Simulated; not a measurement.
# The AlAs/GaAs superlattice along [001]: levels across the interface, part 3 of 3

How do the two sides of the AlAs/GaAs superlattice along [001] line up?

DFT, LDA, plane-wave PAW, default files, scalar-relativistic.

So far. Step 2 (Layer-resolved bands, DOS and potential): The largest force component on a free atom is 0.002 eV/Å, so the atoms are at rest for these settings too.

### 4. An end member: GaAs

System of this step: GaAs. It takes space group I-4m2 (No. 119, tetragonal). Conventional cell: a = 4.003 Å, b = 4.003 Å, c = 5.542 Å, α = 90.00°, β = 90.00°, γ = 90.00°. Ga has 4 As at 2.43 Å nearest. Nearest to As lie 4 Ga at 2.43 Å. Farther neighbours are not listed.

The pure end member fixes one end of the scale.

input.yaml reads:

```yaml
crystal:
  lattice:
    - [4.0027900669, 0.0, 0.0]
    - [0.0, 4.0027900669, 0.0]
    - [0.0, 0.0, 5.5422885791]
  atoms:
    - { symbol: Ga, position: [0.0, 0.0, 0.0] }
    - { symbol: As, position: [0.5, 0.0, 0.25] }
    - { symbol: Ga, position: [0.5, 0.5, 0.5] }
    - { symbol: As, position: [0.0, 0.5, 0.75] }
kpoints:
  mp_grid: { grid: [8, 8, 6] }
scf:
  occupations: { method: fermi_dirac, width: 0.02 }
  n_extra_bands: 8
hamiltonian:
  xc: lda
  pseudopotentials: { kind: paw }
output:
  forces: true
  stress: true
  write_potential: true
  volumetric_format: []
  dos:
    projected: true
    de: 0.05
    e_range: [-30, 12]
    nscf_kmesh: { grid: [12, 12, 8] }
```

The run is started by

```bash
> dft run input.yaml --threads 2 --pin off --max-ram 8192MiB --backend cpu --events-out ev --progress --plain --runs-dir out
```

Numbers of over 12 decimals in the logs are rounded to 6 here.

Output:

```text
[...]
Crystal: 4 atoms, lattice volume = 88.800 Å³
Basis set: ecut = 420 eV, 1739 PW (Γ)
Bands: 36, of which v1, the nominal top of the filled ones, is band 28 counted from 1 (27 counted from 0)
Symmetry: 16 space group operations
[...]
k-points: 60 of 384 (time reversal used)
[...]
SCF iter   1: F=—  HF=-16962.591813 eV  |F-HF|=—  |Δ(HF+E_count)|=         —  Δρ=5.16e-3  dr2=1.55e-2  ethr=1.77e-3  ⟨swp⟩=6.2  Hψ=7993  notcnv=0
[...]
SCF iter   7: F=-16962.585276 eV  HF=-16962.585276 eV  |F-HF|=3.31e-10  |Δ(HF+E_count)|=   7.72e-8  Δρ=1.87e-6  dr2=2.55e-9  ethr=1.79e-10  ⟨swp⟩=10.8  Hψ=12988  notcnv=0
SCF 1 converged in 7 iterations: F = -16962.585276 eV  dr2 = 2.55e-9
[...]
SCF converged after 7 iterations
Free energy (F): -16962.585276 eV
[...]
Internal energy: -16962.585276 eV  (E = F + TS)
E sigma→0 (E₀):  -16962.585276 eV
Entropy (-TS):   -0.000000 eV (-0.000 meV/atom)
Fermi energy:    8.352825 eV
[...]
--- Stress (GPa, compression-positive) ---
       -1.120126       0.000000       0.000000
        0.000000      -1.120126      -0.000000
        0.000000      -0.000000       0.117663
  P = ⅓ Tr σ = -0.7075 GPa (-7.075 kbar)
--- Band table (eV; the first three rows and the last of 60) ---
  k-point 0: bands = [... 24 lower, 5.2689, 8.0681, 8.0681, 8.1864, 8.5191, 9.3414, 9.5243, 11.7646, ... 4 higher]
  k-point 1: bands = [... 24 lower, 5.3888, 6.8390, 7.7187, 7.7187, 9.2729, 9.8328, 9.9046, 11.3747, ... 4 higher]
  k-point 2: bands = [... 24 lower, 5.7410, 5.7410, 7.0075, 7.0075, 9.4358, 10.4645, 10.6213, 11.1930, ... 4 higher]
  k-point 59: bands = [... 24 lower, 4.4716, 4.4716, 4.6571, 4.6571, 12.8829, 12.8829, 12.8892, 12.8892, ... 4 higher]
```

Elapsed: 28 s, on 2 threads of Intel Xeon at 2.80GHz (Skylake/Cascade Lake), shared host; peak memory 0.5 GiB.

Numbers from this step:

- free energy: -16962.5853 eV
- Fermi energy: 8.353 eV
- pressure: -0.7075 GPa
- gap on the k-mesh: 0.3327 eV
- share of occupied states in no projected shell: 0.002 of the occupied states in the window

From the valence-band maximum. Table of planar mean, electrostatic potential by z:

| z (Å) | planar mean, electrostatic potential (eV) |
| --- | --- |
| 0.00 | -2.46 |
| 0.14 | -2.46 |
| 0.28 | -2.43 |
| 0.42 | -2.48 |
| 0.55 | -2.64 |
| 0.69 | -2.65 |
| 0.83 | -2.28 |
| 0.97 | -1.64 |
| 1.11 | -1.01 |
| 1.25 | -0.522 |
| 1.52 | -0.522 |
| 1.66 | -1.01 |
| 1.80 | -1.64 |
| 1.94 | -2.28 |
| 2.08 | -2.65 |
| 2.22 | -2.64 |
| 2.36 | -2.48 |
| 2.49 | -2.43 |
| 2.63 | -2.46 |
| 2.77 | -2.46 |
| 2.91 | -2.46 |
| 3.05 | -2.43 |
| 3.19 | -2.48 |
| 3.33 | -2.64 |
| 3.46 | -2.65 |
| 3.60 | -2.28 |
| 3.74 | -1.64 |
| 3.88 | -1.01 |
| 4.16 | -0.335 |
| 4.30 | -0.522 |
| 4.43 | -1.01 |
| 4.57 | -1.64 |
| 4.71 | -2.28 |
| 4.85 | -2.65 |
| 4.99 | -2.64 |
| 5.13 | -2.48 |
| 5.27 | -2.43 |
| 5.40 | -2.46 |

Recipe: projected DOS times atomic cross section and asymmetry factor (linear light, 30° from the polarisation), occupied states only, Fermi edge at 20 K, a Lorentzian width of 0.2 eV growing by 0.08 eV per eV of binding energy, and a resolution of 0.35 eV. Curves are cut 10 eV under the photon energy, above any shell that the free atom's threshold puts out of reach, or at the lower edge of the window: 11.2 eV at 21.2 eV, 16.6 eV at 40.8 eV, 16.6 eV at 1486.7 eV and 16.6 eV at 9251.7 eV. Matrix elements of the solid and inelastic losses aren't modelled, nor non-dipole terms, which matter above 3 keV.

How the area divides among the shells (%):

| shell | 21.2 eV | 40.8 eV | 1486.7 eV | 9251.7 eV |
| --- | --- | --- | --- | --- |
| Ga 4s | 0.2 | 3.6 | 4.5 | 22.7 |
| Ga 4p | 11.8 | 2.2 | 2.4 | 2.7 |
| Ga 3d | 0.0 | 75.0 | 72.8 | 11.2 |
| As 4s | 0.1 | 5.8 | 9.1 | 48.7 |
| As 4p | 87.9 | 13.4 | 11.2 | 14.7 |

Cross sections used, in Mb an electron:

```csv
shell,21.2 eV,40.8 eV,1486.7 eV,9251.7 eV
Ga 4s,0.0091,0.067,5.8e-4,1.2e-5
Ga 4p,0.35,0.035,2.1e-4,1.3e-6
Ga 3d,-,0.40,0.0015,1.2e-6
As 4s,0.0061,0.082,9.1e-4,2.0e-5
As 4p,1.3,0.10,5.2e-4,3.5e-6
```

### 5. Outcome

| Item | Value |
| --- | --- |
| valence top of GaAs above that of AlAs | +0.54 eV (mean potential over one period in the middle of each side, tied to the strained bulks) |
| gaps of the strained bulks | AlAs 1.25 eV, GaAs 0.33 eV |

**Reading.** The valence top of GaAs above that of AlAs comes to +0.54 eV. Step by step: the mean potential in the middle of the AlAs side and of the GaAs side, each less its bulk's mean potential counted from that bulk's valence top, puts the two valence tops at -0.28 and +0.26 eV on the superlattice's scale. A full set of core levels wasn't obtained in this session. At 21.2 eV the valence spectrum has its highest listed peaks within 10.8 eV at 1.7 eV (As 4p) and 5.5 eV (As 4p). At 1486.7 eV the valence spectrum has its highest listed peaks within 13 eV at 2.3 eV (As 4p), 5.5 eV (As 4p), 6.3 eV (mixed, As 4p leading) and 10.7 eV (As 4s), and the deeper Ga 3d line at 14.8 eV is higher still (without the spin–orbit splitting that a measurement shows). The shell named is the one with most of the intensity, cross sections included, not always the one with most states there. In the main run, from 1486.7 eV towards hard X-rays the As 4s share grows by 29 points, as its cross section falls more slowly with photon energy than those of the shells it gains on. Semilocal functionals put filled localised shells such as Ga 3d too near the top of the filled states. The offset carries the semilocal error of both valence tops and lacks spin–orbit coupling, and each side is only a few planes thick. Semilocal gaps are too small as a rule.

[Logs are printed without paths, hosts, clocks, repeated set-up lines and the standing remarks that a program may print on its own settings, such as how far it seeks lower states.]

[Hosts, paths, dates, database ids (printed as entryN), source tags and the programs' standing remarks are cut or masked in the printed files.]

[Maps of the electrostatic potential energy from the program leave out the sawtooth potential of an applied field or a dipole correction, so their vacuum need not be flat; work functions include it.]
